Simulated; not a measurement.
# Tuning the hybrid under G0W0: AlIn2N3 (Cmc2_1), part 2 of 2

Aim: G0W0 for AlIn2N3 (Cmc2_1) as the exact-exchange fraction of the start is raised.

G0W0 on a series of starts, plane waves, PAW. Known limits of the many-body steps: not at the basis limit; no spin-orbit coupling; coarse k mesh.

So far. Step 5 (Start PBE with 35 % screened exact exchange): Against the run with 3×3×2 mesh, 699 empty bands, screening to 150 eV, PAW set soft_1 files on PBE with 20 % screened exact exchange, the gap moves by +0.35 eV, while the start moved by +0.68 eV.

**6. Start PBE with 40 % screened exact exchange**

This step: G0W0 on PBE with a share 0.4 of screened exact exchange (omega 0.2078 1/A), plane waves, PAW; PAW set soft_1.

File input.yaml:

```yaml
crystal:
  lattice:
    - [5.1481021059, -2.9628729689, 0.0]
    - [5.1481021059, 2.9628729689, 0.0]
    - [0.0, 0.0, 5.500038]
  atoms:
    - { symbol: Al, position: [0.341243, 0.658757, 0.989218] }
    - { symbol: Al, position: [0.658757, 0.341243, 0.489218] }
    - { symbol: In, position: [0.988295, 0.335413, 0.987121] }
    - { symbol: In, position: [0.664587, 0.011705, 0.987121] }
    - { symbol: In, position: [0.011705, 0.664587, 0.487121] }
    - { symbol: In, position: [0.335413, 0.988295, 0.487121] }
    - { symbol: "N", position: [0.968855, 0.332959, 0.385637] }
    - { symbol: "N", position: [0.667041, 0.031145, 0.385637] }
    - { symbol: "N", position: [0.031145, 0.667041, 0.885637] }
    - { symbol: "N", position: [0.332959, 0.968855, 0.885637] }
    - { symbol: "N", position: [0.368643, 0.631357, 0.337266] }
    - { symbol: "N", position: [0.631357, 0.368643, 0.837266] }
kpoints:
  mp_grid: { grid: [3, 3, 2] }
hamiltonian:
  xc:
    exchange: pbe
    correlation: pbe
    exx: { coeff: 0.4, omega: 0.2078 }
  pseudopotentials: { kind: paw, paw: { folder: soft_1 } }
scf:
  occupations: { method: fixed }
gw:
  n_empty_bands: 699
  ecut_chi: 150.0
  qp_bands: [v4, c4]
  qp_kpoints: band_edges
  screening: { model: contour_deformation }
```

Command:

```sh
dft run input.yaml --threads 2 --pin off --max-ram 92160MiB --backend cuda --events-out ev --progress --plain --runs-dir out --devices 1 --max-vram 13GiB
```

Numbers of over 12 decimals in the logs are rounded to 6 here.

The program printed:

```text
[...]
GPUs: using 1 of 1 available (devices: 1).
[...]
GPU FFT provider: cuFFT
GPU libraries: cuBLAS 13.8.2, cuFFT 12.4.0, cuSOLVER 12.3.4
Crystal: 12 atoms, lattice volume = 167.786 Å³
Basis set: ecut = 420 eV, 3247 PW (Γ)
Bands: 56, of which v1, the nominal top of the filled ones, is band 44 counted from 1 (43 counted from 0)
Symmetry: 4 space group operations
[...]
k-points: 8 of 18
[...]
0    47     14.1902    -6.2583    -3.9873   -10.2151  0.8360    14.1597    14.1597  root
     0    48     14.4934    -6.0538    -4.0011   -10.0028  0.8373    14.4413    14.4413  root
[...]
7    45     13.2576    -8.0040    -3.9038   -11.9500  0.8294    13.2998    13.2998  root
     7    46     13.2576    -8.0040    -3.9038   -11.9500  0.8294    13.2998    13.2998  root
     7    47     13.5404    -8.6734    -4.0403   -12.7676  0.8227    13.5942    13.5942  root
     7    48     13.5404    -8.6734    -4.0403   -12.7676  0.8227    13.5942    13.5942  root
[key lines of the parts left out:]
Free energy (F): -25801.049810 eV
Fermi energy:    7.360019 eV
```

Run time: 82 s. Hardware: 1 × NVIDIA H100 80GB HBM3 (shared by 6 runs) with 2 threads of AMD EPYC 7R13 (Zen 3), shared host; peak memory 2.3 GiB.

This step gave:

```
bands summed                                 : 743
RPA ε∞ on this mesh (eigenvalues)            : 4.609, 4.610, 4.693
plane waves in the screening matrix          : 689
G0W0 gap on the mesh                         : 2.502 eV
k of the valence top                         : 0, 0, 0
k of the conduction bottom                   : 0, 0, 0
starting gap on the mesh                     : 2.611 eV
least direct G0W0 gap on the computed points : 2.502 eV
```

Against the run with 3×3×2 mesh, 699 empty bands, screening to 150 eV, PAW set soft_1 files on PBE with 35 % screened exact exchange, the gap moves by +0.11 eV, while the start moved by +0.24 eV.

**7. Start PBE with 60 % screened exact exchange**

This step: G0W0 on PBE with a share 0.6 of screened exact exchange (omega 0.2078 1/A), plane waves, PAW; PAW set soft_1.

input.yaml, as its differences from that of step 6:

```diff
@@ -24,3 +24,3 @@
     correlation: pbe
-    exx: { coeff: 0.4, omega: 0.2078 }
+    exx: { coeff: 0.6, omega: 0.2078 }
   pseudopotentials: { kind: paw, paw: { folder: soft_1 } }
```

The program printed:

```text
[...]
GPUs: using 1 of 1 available (devices: 1).
[...]
GPU FFT provider: cuFFT
GPU libraries: cuBLAS 13.8.2, cuFFT 12.4.0, cuSOLVER 12.3.4
Crystal: 12 atoms, lattice volume = 167.786 Å³
Basis set: ecut = 420 eV, 3247 PW (Γ)
Bands: 56, of which v1, the nominal top of the filled ones, is band 44 counted from 1 (43 counted from 0)
Symmetry: 4 space group operations
[...]
k-points: 8 of 18
[...]
0    47     14.4767    -5.8917    -3.8256    -9.5851  0.8570    14.3446    14.3445  root
     0    48     14.7641    -5.7895    -3.8421    -9.4901  0.8574    14.6227    14.6225  root
[...]
7    45     13.5827    -7.6038    -3.7597   -11.2751  0.8509    13.4943    13.4942  root
     7    46     13.5827    -7.6038    -3.7597   -11.2751  0.8509    13.4943    13.4942  root
     7    47     13.9310    -8.2316    -3.8858   -11.9900  0.8452    13.8037    13.8035  root
     7    48     13.9310    -8.2316    -3.8858   -11.9900  0.8452    13.8037    13.8035  root
[key lines of the parts left out:]
Free energy (F): -25814.689657 eV
Fermi energy:    6.671505 eV
```

It took 80 s on 1 × NVIDIA H100 80GB HBM3 (shared by 6 runs) with 2 threads; peak memory 2.3 GiB.

This step gave:

- bands summed: 743
- RPA ε∞ on this mesh (eigenvalues): 3.813, 3.815, 3.888
- plane waves in the screening matrix: 689
- G0W0 gap on the mesh: 2.914 eV
- k of the valence top: 0, 0, 0
- k of the conduction bottom: 0, 0, 0
- starting gap on the mesh: 3.603 eV
- least direct G0W0 gap on the computed points: 2.914 eV

Against the run with 3×3×2 mesh, 699 empty bands, screening to 150 eV, PAW set soft_1 files on PBE with 40 % screened exact exchange, the gap moves by +0.41 eV, while the start moved by +0.99 eV.

**8. The series**

All with 3×3×2 mesh, 699 empty bands, screening to 150 eV, PAW set soft_1 files. The hybrids mix exact exchange into PBE, at short range alone; the row at zero is PBE. Times are wall times on 1 × NVIDIA H100 80GB HBM3 (shared by 6 runs) with 2 threads of AMD EPYC 7R13 (Zen 3), shared host, good to a factor of about two.

```tsv
exact-exchange fraction	starting gap (eV)	G0W0 gap (eV)	shift (eV)	mean RPA ε∞	time
0	0.88	1.48	+0.60	14.46	29 s
0.05	1.07	1.63	+0.56	10.67	2.1 min
0.2	1.70	2.04	+0.34	6.39	2 min
0.35	2.37	2.39	+0.02	4.93	1.7 min
0.4	2.61	2.50	−0.11	4.64	82 s
0.6	3.60	2.91	−0.69	3.84	80 s
```

The parts of the quasiparticle energy at the two band edges (eV; QP = start + Σx + Σc − Vxc):

```tsv
run	edge	start	Σx	Σc	Vxc	Z	QP
PBE	valence top	8.63	-21.93	2.96	-18.58	0.70	8.24
PBE	conduction bottom	9.51	-11.19	-3.34	-14.74	0.74	9.72
PBE with 60 % screened exact exchange	valence top	6.67	-21.92	2.35	-20.31	0.81	7.41
PBE with 60 % screened exact exchange	conduction bottom	10.28	-9.71	-3.34	-13.10	0.85	10.32
```

For a hybrid start, Vxc holds its share of exact exchange.

**9. Outcome**

- PBE: start 0.88 eV, G0W0 1.48 eV
- PBE with 5 % screened exact exchange: start 1.07 eV, G0W0 1.63 eV
- PBE with 20 % screened exact exchange: start 1.70 eV, G0W0 2.04 eV
- PBE with 35 % screened exact exchange: start 2.37 eV, G0W0 2.39 eV
- PBE with 40 % screened exact exchange: start 2.61 eV, G0W0 2.50 eV
- PBE with 60 % screened exact exchange: start 3.60 eV, G0W0 2.91 eV
- known limits: not at the basis limit; no spin-orbit coupling; coarse k mesh

From 0 to 0.6 the starting gap changes by +2.72 eV and the G0W0 gap by +1.44 eV, while the mean ε∞ goes from 14.46 to 3.84. The correction changes sign near 0.36, where start and G0W0 agree at about 2.41 eV. Bands and cutoff are finite, so the gap is not at the basis limit. The miss can reach some tenths of an eV and take either sign; the mesh is an error of its own. The 3×3×2 mesh is coarse for this cell (its supercell is 11 Å along the shortest edge). The RPA ε∞ on it, from the PBE start, is 14.09, 14.47 and 14.81; such meshes misread the long-range screening, most where the gap is narrow. The many-body steps are scalar-relativistic: spin-orbit coupling is not in them.

[Paths, hosts, dates, memory and timing lines, banners, echoed tables and standing remarks are left out of the program output.]

[Logs are printed without paths, hosts, clocks, repeated set-up lines and the standing remarks that a program may print on its own settings, such as how far it seeks lower states.]

[Runs of the session that timed out or met a known fault of the program may be left out.]

[Cells called generated may have been cut or substituted from an entry of the Crystallography Open Database or the Materials Project.]

[Hosts, paths, dates, database ids (printed as entryN), source tags and the programs' standing remarks are cut or masked in the printed files.]
